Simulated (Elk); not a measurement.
# Magnetic state of EuAgAs from several starts, part 2 of 2

Wanted: the moments of EuAgAs and the energy of each order that was tried.

Elk 11.2.3 (patched build); PBE with U = 6.00 eV on Eu f; all-electron APW+lo, Dirac cores, scalar-relativistic bands.

So far. Step 2 (Run 1 (ferro ++)): After 33 cycles the largest moment stands at 6.95 μB.

## (3) Order 2, typed as antiferro +-

Another pattern of signs weighs the neighbour shells otherwise.

elk.in

```
tasks
  0

xctype
  20

rgkmax
  7.0

nempty
  8

swidth
  0.001837

reducebf
  0.6

epsengy
  1e-05

maxscl
  100

lmaxi
  3

lmaxo
  10

lmaxapw
  10

spinpol
  .true.

sppath
  './'

avec
  8.53400317881 0.00000000000 0.00000000000
  -4.26700158940 7.39066354884 0.00000000000
  0.00000000000 0.00000000000 15.32000969234

atoms
  3
  'Eu.in'
  2
  0.0000000000 0.0000000000 0.0000000000   0.000000 0.000000 -0.500000
  0.0000000000 0.0000000000 0.5000000000   0.000000 0.000000 0.500000
  'Ag.in'
  2
  0.3333333333 0.6666666667 0.7500000000   0.000000 0.000000 0.000000
  0.6666666667 0.3333333333 0.2500000000   0.000000 0.000000 0.000000
  'As.in'
  2
  0.3333333333 0.6666666667 0.2500000000   0.000000 0.000000 0.000000
  0.6666666667 0.3333333333 0.7500000000   0.000000 0.000000 0.000000

ngridk
  8 8 4

dft+u
  1 1
  1 3 0.220496 0.000000
```

On the command line:

```console
OMP_NUM_THREADS=4 elk
```

Numbers of over 12 decimals in the logs are rounded to 6 here.

The log of the run:

```text
Warning(init1): few empty states an atom for a second variation :    8.000000000
 they are its basis, with spin, DFT+U, afieldc (12 by default), in Hartree-Fock and RDMFT; 30 and more for pressures
Warning(linengy): could not find 2 linearisation energies in s.c. loop 7
Warning(rhonorm): total charge density incorrect for s.c. loop 7
 Calculated :    266.1583750
 Required   :    286.0000000
Warning(linengy): could not find 3 linearisation energies in s.c. loop 8
Warning(gndstate): core states of species 3 leak from the muffin-tin :   0.2038538561E-03

--- INFO.OUT ---
┌─────────────────────────┐
│ Elk code version 11.2.3 │
└─────────────────────────┘

All units are atomic (Hartree, Bohr, etc.)

┌─────────────────────────────────────────────────┐
│ Ground-state run starting from atomic densities │
└─────────────────────────────────────────────────┘

Lattice vectors :
   8.534003179       0.000000000       0.000000000
  -4.267001589       7.390663549       0.000000000
   0.000000000       0.000000000       15.32000969

Species : 1 (Eu)
 parameters loaded from : Eu.in
 name : europium
 nuclear charge    :   -63.00000000
 electronic charge :    63.00000000
 atomic mass :    277013.4259
 muffin-tin radius :    2.800000000
 number of radial points in muffin-tin :   1393
 inner part over the whole radius :   0.9899008687E-02
 number on inner part of muffin-tin    :    997
 approximate nuclear radius :   0.9548609764E-04
 number of mesh points to nuclear radius :    510
 atomic positions (lattice), magnetic fields (Cartesian) :
  1 :   0.00000000  0.00000000  0.00000000    0.00000000  0.00000000 -0.50000000
  2 :   0.00000000  0.00000000  0.50000000    0.00000000  0.00000000  0.50000000

Species : 2 (Ag)
 parameters loaded from : Ag.in
 name : silver
 nuclear charge    :   -47.00000000
 electronic charge :    47.00000000
 atomic mass :    196631.6998
 muffin-tin radius :    2.536096697
 number of radial points in muffin-tin :   1193
 inner part over the whole radius :   0.9940689100E-02
 number on inner part of muffin-tin    :    849
 approximate nuclear radius :   0.8648227117E-04
 number of mesh points to nuclear radius :    426
 atomic positions (lattice), magnetic fields (Cartesian) :
  1 :   0.33333333 -0.33333333 -0.25000000    0.00000000  0.00000000  0.00000000
  2 :  -0.33333333  0.33333333  0.25000000    0.00000000  0.00000000  0.00000000

Species : 3 (As)
 parameters loaded from : As.in
 name : arsenic
 nuclear charge    :   -33.00000000
 electronic charge :    33.00000000
 atomic mass :    136573.7220
 muffin-tin radius :    2.341012335
 number of radial points in muffin-tin :    993
 inner part over the whole radius :   0.9934281259E-02
 number on inner part of muffin-tin    :    702
 approximate nuclear radius :   0.7712558785E-04
 number of mesh points to nuclear radius :    342
 atomic positions (lattice), magnetic fields (Cartesian) :
  1 :   0.33333333 -0.33333333  0.25000000    0.00000000  0.00000000  0.00000000
  2 :  -0.33333333  0.33333333 -0.25000000    0.00000000  0.00000000  0.00000000

Total number of atoms per unit cell :    6
Total muffin-tin volume :    428.0371653
 ratio of muffin-tin to unit cell volume :   0.4429821298

Spin treatment :
 spin-polarised
 global magnetic field (Cartesian) :    0.000000000       0.000000000       0.000000000
 collinear magnetisation in z-direction

Number of Bravais lattice symmetries :   24
Number of crystal symmetries         :   24
Crystal has inversion symmetry
Real symmetric eigensolver will be used

k-point grid :      8     8     4
k-point offset :    0.000000000       0.000000000       0.000000000
k-point set is reduced with full crystal symmetry group
Total number of k-points :       30

Muffin-tin radius times maximum |G+k| :    7.000000000
 using average radius
Maximum |G+k| for APW functions       :    2.735404683
Maximum (1/2)|G+k|²                   :    3.741219391
Maximum |G| for potential and density :    12.00000000
Constant for pseudocharge density :    8
 order of it for each species :   15  15  15
 order of it for pair densities of each species (exact exchange by exxq0 0: 19) :   12   9   7
Radial integration step length :    1

G-vector grid sizes :     35    35    60
Number of G-vectors :    28199

Maximum angular momentum used for
 APW functions            :   10
 outer part of muffin-tin :   10
 inner part of muffin-tin :    3

Number of empty states         :     48
Total number of valence states :    200
Total number of core states    :    184

Third-order local-orbitals added for an l without core states : T
Total number of local-orbitals :    144

Exchange-correlation functional :     20     0     0
 Perdew-Burke-Ernzerhof, Phys. Rev. Lett. 77, 3865 (1996)
 gradient requirement :    1
 generalised gradient approximation (GGA)

DFT+U calculation
 fully localised limit (FLL)
 see Phys. Rev. B 52, R5467 (1995)
 species : 1 (Eu), l = 3, U =   0.22049600, J =   0.00000000

Smearing type :    3
 Fermi-Dirac
Smearing width :   0.1837000000E-02
Effective electronic temperature (K) :    580.0787206

Mixing type :    3
 Broyden mixing, J. Phys. A: Math. Gen. 17, L317 (1984)

Kohn-Sham potential initialised from atomic data

┌──────────────────────────────┐
│ Self-consistent loop started │
└──────────────────────────────┘

┌─────────────────┐
│ Loop number : 1 │
└─────────────────┘

Energies :
 Fermi                       :     0.179647
 sum of occupied eigenvalues :     -22355.860739722
 electron kinetic            :      39291.067768453
 core electron kinetic       :      38226.441122789
 Coulomb                     :     -75202.756680761
 Coulomb potential           :     -60538.950803640
 nuclear-nuclear             :     -3709.6452526473
 electron-nuclear            :     -82529.169293689
 Hartree                     :      11036.057865576
 Madelung                    :     -44933.281278941
 xc potential                :     -1107.1540362904
 xc effective B-field        :    -0.762119
 external B-field            :      0.000000
 exchange                    :     -933.91441250482
 correlation                 :     -15.396077960687
 DFT+U                       :     0.914066
 electron entropic           :    -0.98414518975029E-02
 total energy                :     -36860.095177922
 (external B-field energy excluded from total)

Density of states at Fermi energy :    899.2890644
 (states/Hartree/unit cell)

Estimated indirect band gap :   0.3459517125E-03
 from k-point 30 to k-point 21
Estimated direct band gap   :   0.8920631347E-03
 at k-point 14

Charges :
 core                        :    184.0000000
 valence                     :    102.0000000
 interstitial                :    11.29840262
 muffin-tins (core leakage)
  species : 1 (Eu)
   atom 1                    :    59.97964820     (  0.1919274326E-04)
   atom 2                    :    59.97964820     (  0.1919274326E-04)
  species : 2 (Ag)
   atom 1                    :    45.70789120     ( -0.3289189614E-06)
   atom 2                    :    45.70789120     ( -0.3289189614E-06)
  species : 3 (As)
   atom 1                    :    31.66325929     (  0.2059125068E-03)
   atom 2                    :    31.66325929     (  0.2059125068E-03)
 total in muffin-tins        :    274.7015974
 total calculated charge     :    285.9995488
 total charge                :    286.0000000
 error                       :   0.4511671558E-03

Moments :
 interstitial                :   0.6481488985E-16
 muffin-tins
  species : 1 (Eu)
   atom 1                    :    5.465821620
   atom 2                    :   -5.465821620
  species : 2 (Ag)
   atom 1                    :  -0.2312012467E-21
   atom 2                    :  -0.2312012467E-21
  species : 3 (As)
   atom 1                    :   0.2008421425E-20
   atom 2                    :   0.2008421425E-20
 total in muffin-tins        :   0.3554440357E-20
 total moment                :   0.6481844429E-16

[... earlier loops left out ...]

┌──────────────────┐
│ Loop number : 33 │
└──────────────────┘

Energies :
 Fermi                       :     0.245406
 sum of occupied eigenvalues :     -22333.134754833
 electron kinetic            :      39350.147387159
 core electron kinetic       :      38225.165625025
 Coulomb                     :     -75259.288262294
 Coulomb potential           :     -60437.826516913
 nuclear-nuclear             :     -3709.6452526473
 electron-nuclear            :     -82743.691966153
 Hartree                     :      11194.048956506
 Madelung                    :     -45040.375003837
 xc potential                :     -1244.2273705600
 xc effective B-field        :     -1.228254
 external B-field            :      0.000000
 exchange                    :     -938.79750789766
 correlation                 :     -15.416482882785
 DFT+U                       :      1.490789
 electron entropic           :    -0.78988513453426E-04
 total energy                :     -36861.864155970
 (external B-field energy excluded from total)

Density of states at Fermi energy :    6.208884253
 (states/Hartree/unit cell)

Estimated indirect band gap :   0.6369780130E-02
 from k-point 11 to k-point 5
Estimated direct band gap   :   0.1083390632E-01
 at k-point 11

Charges :
 core                        :    184.0000000
 valence                     :    102.0000000
 interstitial                :    9.250723218
 muffin-tins (core leakage)
  species : 1 (Eu)
   atom 1                    :    61.13293116     (  0.1891004982E-04)
   atom 2                    :    61.13293116     (  0.1891004982E-04)
  species : 2 (Ag)
   atom 1                    :    45.89289393     ( -0.3290222068E-06)
   atom 2                    :    45.89289393     ( -0.3290222068E-06)
  species : 3 (As)
   atom 1                    :    31.34881330     (  0.2038538561E-03)
   atom 2                    :    31.34881330     (  0.2038538561E-03)
 total in muffin-tins        :    276.7492768
 total calculated charge     :    285.9995531
 total charge                :    286.0000000
 error                       :   0.4468778097E-03

Moments :
 interstitial                :   0.2553251094E-15
 muffin-tins
  species : 1 (Eu)
   atom 1                    :    6.960355402
   atom 2                    :   -6.960355402
  species : 2 (Ag)
   atom 1                    :   0.2014217931E-20
   atom 2                    :   0.2014217931E-20
  species : 3 (As)
   atom 1                    :   0.3685021997E-20
   atom 2                    :   0.3685021997E-20
 total in muffin-tins        :   0.1139847986E-19
 total moment                :   0.2553365079E-15

┌──────────────────────────────┐
│ Self-consistent loop stopped │
└──────────────────────────────┘

Warning : core states of species 3 leak from the muffin-tin :   0.2038538561E-03

Wrote STATE.OUT
```

Elapsed: 40 min, on 4 threads of Arm Neoverse V1, shared host; peak memory 1.3 GiB.

Spin moment in the muffin-tin sphere by atom:

```
atom  spin moment in the muffin-tin sphere (μB)
 Eu1                                       6.96
 Eu2                                      -6.96
 Ag3                                       0.00
 Ag4                                       0.00
 As5                                       0.00
 As6                                       0.00
```

This step gave:

- density of states at the Fermi level: 0.2282 states/eV/cell
- moment between the spheres: 0 μB
- magnetization: 0 μB
- final state: antiferromagnetic

It lies 0.301 meV a seeded atom under the first start, and its largest moment is 6.96 μB against 6.95 μB.

## (4) Run 3 (no spin polarisation)

A run without seeds gives the energy of the state without moments.

elk.in: that of step 3 with these lines changed.

```diff
@@ -14,5 +14,2 @@
   0.001837
-
-reducebf
-  0.6
 
@@ -33,5 +30,2 @@
 
-spinpol
-  .true.
-
 sppath
@@ -48,4 +42,4 @@
   2
-  0.0000000000 0.0000000000 0.0000000000   0.000000 0.000000 -0.500000
-  0.0000000000 0.0000000000 0.5000000000   0.000000 0.000000 0.500000
+  0.0000000000 0.0000000000 0.0000000000   0.000000 0.000000 0.000000
+  0.0000000000 0.0000000000 0.5000000000   0.000000 0.000000 0.000000
   'Ag.in'
```

On the command line:

```console
OMP_NUM_THREADS=4 elk
```

The log of the run:

```text
Warning(init1): few empty states an atom for a second variation :    8.000000000
 they are its basis, with spin, DFT+U, afieldc (12 by default), in Hartree-Fock and RDMFT; 30 and more for pressures
Warning(gndstate): failed to reach self-consistency after 100 loops
Warning(gndstate): core states of species 3 leak from the muffin-tin :   0.2026334480E-03

--- INFO.OUT ---
┌─────────────────────────┐
│ Elk code version 11.2.3 │
└─────────────────────────┘

All units are atomic (Hartree, Bohr, etc.)

[...]
atom 2                    :    45.83585785     ( -0.3290296426E-06)
  species : 3 (As)
   atom 1                    :    31.26849711     (  0.2026334480E-03)
   atom 2                    :    31.26849711     (  0.2026334480E-03)
 total in muffin-tins        :    276.4292808
 total calculated charge     :    285.9995651
 total charge                :    286.0000000
[...]
┌──────────────────────────────┐
│ Self-consistent loop stopped │
└──────────────────────────────┘

Warning : core states of species 3 leak from the muffin-tin :   0.2026334480E-03

Wrote STATE.OUT

[key lines of the parts left out:]
total energy                :     -36867.758090297
```

The job ended after 32 min (4 threads; peak memory 0.85 GiB).

No converged result was reached; the numbers in the log don't describe the system.

The energy still jumps by eV from cycle to cycle: the cycles are not settling, and other mixing or another start is needed.

After 100 loops the RMS change of the potential stands at 4e-02 Ha, and it does not fall steadily.

## (5) The states side by side

These are free energies at a smearing of 0.05 eV, so its entropy term is in the differences. They are divided by the number of seeded atoms, so that cells of unlike size compare.

Orders:

```
       start        final state  typed order kept  energy over the lowest (meV a seeded atom)  largest sphere moment (μB)  net moment (μB a primitive cell)  DOS at the Fermi level (states/eV a primitive cell)  mesh matched  CPU time (s)
    ferro ++      ferromagnetic               yes                                      0.3014                       6.949                             14.01                                               0.3391           yes          8846
antiferro +-  antiferromagnetic               yes                                           0                        6.96                                 0                                               0.2282           yes          8848
```

## (6) Outcome

| Item | Value |
| --- | --- |
| lowest state found | antiferromagnetic (typed antiferro +-) |
| largest site moment | 6.96 μB |
| next state | ferromagnetic, 0.301 meV a seeded atom higher |

The lowest state found is antiferromagnetic, reached from the start antiferro +-, with moments up to 6.96 μB. The two lowest states lie so close that the mesh, the functional or spin–orbit coupling could swap them. 1 start gave no converged result and is missing from the ranking; the run without spin is the one. This is the lowest of 2 finished starts, no proof of the ground state. The f shell is half filled, so the spin-only picture is fair. A linearisation energy was not found in some loops, which can move the energies.

[Logs and program files are shortened in this print: banners, set-up blocks, solver, clock and traceback lines can be left out without a mark of their own.]

[Logs are printed without paths, hosts, clocks, repeated set-up lines and the standing remarks that a program may print on its own settings, such as how far it seeks lower states.]

[Hosts, paths, dates, database ids (printed as entryN), source tags and the programs' standing remarks are cut or masked in the printed files.]

[Where a cell is said to come from a database of computed structures, the database is the Materials Project.]
